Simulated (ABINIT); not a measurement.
# A GW chain in ABINIT: AlAs (F-43m)

Aim: the G0W0 gap of AlAs (F-43m) on PBE, step by step.

Program: ABINIT 10.8.3. Level of theory: PBE and many-body steps on it, plane waves. Results are calculated unless marked as measured.

**Experimental background.**

- Gap 3.018 eV: lowest direct gap at Gamma; earlier measurement quoted from literature, technique not stated; 300 K; bulk crystal (pure AlAs, literature value used as model input) (quoted in “Simultaneous Measurement of Mid-Infrared Refractive Indices in Thin-Film Heterostructures: Methodology and Results for GaAs/AlGaAs”, 2023, arxiv:2301.08293).

**1. Set-up**

It takes space group F-43m (No. 216, cubic). The conventional cell has a = 5.661 Å, b = 5.661 Å, c = 5.661 Å, α = 90.00°, β = 90.00°, γ = 90.00°. Al has 4 As at 2.45 Å nearest. Nearest to As lie 4 Al at 2.45 Å. Farther neighbours are not listed.

The cell and positions come from the Crystallography Open Database and are kept as given unless a step says otherwise.

**2. Ground state**

This step: ABINIT 10.8.3; DFT, PBE, plane waves, norm-conserving pseudopotentials.

The ground-state density comes first.

File run.abi:

```
acell 3*1.0 Angstrom
rprim 
  0.000000000000 2.830400000000 2.830400000000
  2.830400000000 0.000000000000 2.830400000000
  2.830400000000 2.830400000000 -0.000000000000
ntypat 2
znucl 13 33
natom 2
typat 1 2
xred 
  0.000000000000 0.000000000000 0.000000000000
  0.250000000000 0.250000000000 0.250000000000
pp_dirpath "pseudos"
pseudos "Al.upf, As.upf"
ecut 44
ngkpt 6 6 6
nshiftk 1
shiftk 0 0 0
kptopt 1
chksymbreak 0
nband 18
occopt 1
tolvrs 1e-10
nstep 60
prtwf 0
optforces 0
optstress 0
indata_prefix "in"
outdata_prefix "out"
tmpdata_prefix "tmp"
```

Run with:

```console
> OMP_NUM_THREADS=1 mpirun -n 8 abinit run.abi > log
```

Numbers of over 12 decimals in the logs are rounded to 6 here.

Log:

```text
.Version 10.8.3 of ABINIT. v10.8.2 released Aug 2026.

 Symmetries : space group F-4 3 m (#216); Bravais cF (face-center cubic)
================================================================================
 Values of the parameters that define the memory need of the present run
     intxc =       0    ionmov =       0      iscf =       7    lmnmax =       6
     lnmax =       6     mgfft =      48  mpssoang =       3    mqgrid =    3001
     natom =       2  nloc_mem =       1    nspden =       1   nspinor =       1
    nsppol =       1      nsym =      24    n1xccc =    2501    ntypat =       2
    occopt =       1   xclevel =       2
-    mband =          18        mffmem =           1         mkmem =           2
       mpw =        4285          nfft =      110592          nkpt =          16
================================================================================
  Rough estimation (10% accuracy) of disk space for files :
================================================================================

--------------------------------------------------------------------------------
------------- Echo of variables that govern the present computation ------------
--------------------------------------------------------------------------------
 -outvars: echo values of preprocessed input variables --------
            acell      1.8897261259E+00  1.8897261259E+00  1.8897261259E+00 Bohr

      chksymbreak           0
             ecut      4.40000000E+01 Hartree
-          fftalg         312

              ixc     -101130
              kpt      0.00000000E+00  0.00000000E+00  0.00000000E+00
                       1.66666667E-01  0.00000000E+00  0.00000000E+00
                       3.33333333E-01  0.00000000E+00  0.00000000E+00
                       5.00000000E-01  0.00000000E+00  0.00000000E+00
                       1.66666667E-01  1.66666667E-01  0.00000000E+00
                       3.33333333E-01  1.66666667E-01  0.00000000E+00
                       5.00000000E-01  1.66666667E-01  0.00000000E+00
                      -3.33333333E-01  1.66666667E-01  0.00000000E+00
                      -1.66666667E-01  1.66666667E-01  0.00000000E+00
   [... 5 further rows ...]
                      -3.33333333E-01  3.33333333E-01  1.66666667E-01
                      -3.33333333E-01  5.00000000E-01  1.66666667E-01
         kptrlatt        6    0    0      0    6    0      0    0    6
          kptrlen      4.53850618E+01
P           mkmem           2
            natom           2
            nband          18
            ngfft          48      48      48
             nkpt          16
            nstep          60
             nsym          24
           ntypat           2
              occ      2.000000  2.000000  2.000000  2.000000  2.000000  2.000000
                       2.000000  2.000000  2.000000  2.000000  2.000000  2.000000
                       2.000000  0.000000  0.000000  0.000000  0.000000  0.000000
        optforces           0
        optstress           0
            prtwf           0
            rprim      0.0000000000E+00  2.8304000000E+00  2.8304000000E+00
[...]
spgroup         216

           tolvrs      1.00000000E-10

             xred      0.0000000000E+00  0.0000000000E+00  0.0000000000E+00
[...]
znucl       13.00000   33.00000

================================================================================

 chkinp: Checking input parameters for consistency.

================================================================================
== DATASET  1 ==================================================================
-   mpi_nproc: 8, omp_nthreads: 1 (-1 if OMP is not activated)

--- !DatasetInfo
iteration_state: {dtset: 1, }
dimensions: {natom: 2, nkpt: 16, mband: 18, nsppol: 1, nspinor: 1, nspden: 1, mpw: 4285, }
cutoff_energies: {ecut:  44.0, pawecutdg:  -1.0, }
electrons: {nelect:   2.60000000E+01, charge:   0.00000000E+00, occopt:   1.00000000E+00, tsmear:   1.00000000E-02, }

 Real(R)+Recip(G) space primitive vectors, cartesian coordinates (Bohr,Bohr^-1):
 R(1)=  0.0000000  5.3486808  5.3486808  G(1)= -0.0934810  0.0934810  0.0934810
 R(2)=  5.3486808  0.0000000  5.3486808  G(2)=  0.0934810 -0.0934810  0.0934810
 R(3)=  5.3486808  5.3486808  0.0000000  G(3)=  0.0934810  0.0934810 -0.0934810
 Unit cell volume ucvol=  3.0603426E+02 bohr^3
 Angles (23,13,12)=  6.00000000E+01  6.00000000E+01  6.00000000E+01 degrees

 getcut: wavevector=  0.0000  0.0000  0.0000  ngfft=  48  48  48
         ecut(hartree)=     44.000   => boxcut(ratio)=   2.12514

--- Pseudopotential description ------------------------------------------------
- Al Generated using ONCVPSP code by D. R. Hamann
- 13.00000   3.00000  171031                  znucl, zion, pspdat
12 -101130 2 -1 1876                          pspcod,pspxc,lmax,lloc,mmax
     nproj     2     2     2
  pspatm : epsatm=    4.08140545
         --- l  ekb(1:nproj) -->
[...]
pspatm: atomic psp has been read  and splines computed

- As Generated using ONCVPSP code by D. R. Hamann
- 33.00000  23.00000  171031                  znucl, zion, pspdat
12 -101130 2 -1 1358                          pspcod,pspxc,lmax,lloc,mmax
     nproj     2     2     2
  pspatm : epsatm=   24.77333152
         --- l  ekb(1:nproj) -->
[...]
2  -10.105298   -4.355719
 pspatm: atomic psp has been read  and splines computed

   7.50223161E+02                                ecore*ucvol(ha*bohr**3)
--------------------------------------------------------------------------------

_setup2: Arith. and geom. avg. npw (full set) are    4268.069    4268.053

================================================================================

--- !BeginCycle
iteration_state: {dtset: 1, }
solver: {iscf: 7, nstep: 60, nline: 4, wfoptalg: 0, }
tolerances: {tolvrs: 1.00E-10, }

     iter   Etot(hartree)      deltaE(h)  residm     vres2
 ETOT  1  -305.83792721501    -3.058E+02 1.781E+00 1.091E+02
 ETOT  2  -307.54063345105    -1.703E+00 3.846E-02 4.777E+02
 ETOT  3  -307.58820697010    -4.757E-02 4.514E-03 1.198E+02
 ETOT  4  -307.60267746500    -1.447E-02 1.983E-03 7.179E-01
 ETOT  5  -307.60278660411    -1.091E-04 4.623E-04 1.376E-01
 ETOT  6  -307.60279977129    -1.317E-05 2.051E-04 3.428E-03
 ETOT  7  -307.60280014117    -3.699E-07 3.074E-04 2.423E-05
 ETOT  8  -307.60280014182    -6.483E-10 1.383E-04 1.331E-06
 ETOT  9  -307.60280014193    -1.095E-10 4.750E-04 1.362E-08
 ETOT 10  -307.60280014195    -1.751E-11 2.105E-04 4.006E-10
 ETOT 11  -307.60280014190     5.281E-11 5.717E-04 1.416E-11

 At SCF step   11       vres2   =  1.42E-11 < tolvrs=  1.00E-10 =>converged.

--- !ResultsGS
iteration_state: {dtset: 1, }
comment   : Summary of ground state results
lattice_vectors:
- [  0.0000000,   5.3486808,   5.3486808, ]
- [  5.3486808,   0.0000000,   5.3486808, ]
- [  5.3486808,   5.3486808,  -0.0000000, ]
lattice_lengths: [   7.56418,    7.56418,    7.56418, ]
lattice_angles: [ 60.000,  60.000,  60.000, ] # degrees, (23, 13, 12)
lattice_volume:   3.0603426E+02
convergence: {deltae:  5.281E-11, res2:  1.416E-11, residm:  5.717E-04, diffor:  0.000E+00, }
etotal    :  -3.07602800E+02
entropy   :   0.00000000E+00
fermie    :   1.62937956E-01
cartesian_stress_tensor: null
pressure_GPa: null
xred      :
- [  0.0000E+00,   0.0000E+00,   0.0000E+00, Al]
- [  2.5000E-01,   2.5000E-01,   2.5000E-01, As]
cartesian_forces: null
force_length_stats: {min: null, max: null, mean: null, }

 Integrated electronic density in atomic spheres:
 ------------------------------------------------
 Atom  Sphere_radius  Integrated_density
    1        2.00000          0.89324871
    2        2.00000         20.42847242
================================================================================

 ----iterations are completed or convergence reached----

 Mean square residual over all n,k,spin=   19.976E-07; max=  57.169E-05
 reduced coordinates (array xred) for    2 atoms
       0.000000000000      0.000000000000      0.000000000000
       0.250000000000      0.250000000000      0.250000000000
 rms dE/dt=  0.0000E+00; max dE/dt=  0.0000E+00; dE/dt below (all hartree)
    1       0.000000000000      0.000000000000      0.000000000000
    2       0.000000000000      0.000000000000      0.000000000000

 cartesian coordinates (angstrom) at end:
    1      0.000000     0.000000     0.000000
    2      1.415200     1.415200     1.415200
 length scales=  1.889726125908  1.889726125908  1.889726125908 bohr
              =  1.000000000000  1.000000000000  1.000000000000 angstroms
 prteigrs : about to open file out_EIG
 Fermi (or HOMO) energy (hartree) =   0.16294   Average Vxc (hartree)=  -0.34175
 Eigenvalues (hartree) for nkpt=  16  k points:
 kpt#   1, nband= 18, wtk=  0.00463, kpt=  0.0000  0.0000  0.0000 (reduced coord)
  -6.60227   -4.52014   -4.52014   -4.52014   -1.10161   -1.10161   -1.10161   -1.10116
  -1.10116   -0.27342    0.16294    0.16294    0.16294    0.23806    0.32071    0.32071
   0.32071    0.49221
 prteigrs : prtvol=0 or 1, do not print more k-points.

--- !EnergyTerms
iteration_state     : {dtset: 1, }
comment             : Components of total free energy in Hartree
kinetic             :  1.37119837832261E+02
hartree             :  1.42563149355411E+02
xc                  : -2.87496217684736E+01
Ewald energy        : -1.20465356001332E+02
psp_core            :  2.45143523140035E+00
local_psp           : -3.63462351889630E+02
non_local_psp       : -7.70598929015318E+01
total_energy        : -3.07602800141896E+02
total_energy_eV     : -8.37029860500644E+03
band_energy         : -5.14080203324395E+01

== END DATASET(S) ==============================================================
================================================================================

 -outvars: echo values of variables after computation  --------
           etotal     -3.0760280014E+02
            nband          18
             nkpt          16
          spgroup         216
 [... the other variables as echoed above ...]

 Calculation completed.
```

It took 7.7 s on 8 MPI ranks of Arm Neoverse V2, shared host; peak memory 0.66 GiB; 61 s of CPU time.

This step gave:

- total energy: -8370.2986 eV
- gap: 1.436 eV
- k of the valence top: 0, 0, 0
- k of the conduction bottom: 0.5, 0.5, 0
- least direct gap: 2.044 eV

The gap is indirect, with the least direct gap 0.61 eV higher.

(Part 1 of 3 ends here.)

[Paths, hosts, dates, memory and timing lines, banners, echoed tables and standing remarks are left out of the program output.]

[Logs are printed without paths, hosts, clocks, repeated set-up lines and the standing remarks that a program may print on its own settings, such as how far it seeks lower states.]

[Runs of the session that timed out or met a known fault of the program may be left out.]

[Hosts, paths, dates, database ids (printed as entryN), source tags and the programs' standing remarks are cut or masked in the printed files.]

[G0W0 gaps are taken among the corrected bands and points alone; a level outside them can change the order at an edge.]

[Where the unnamed code stands beside ABINIT at settings called matched, ABINIT's density can come from a denser mesh and the files from another edition; pairs whose starting gaps differed by over 0.03 eV were left out, so agreement reads better than it is.]
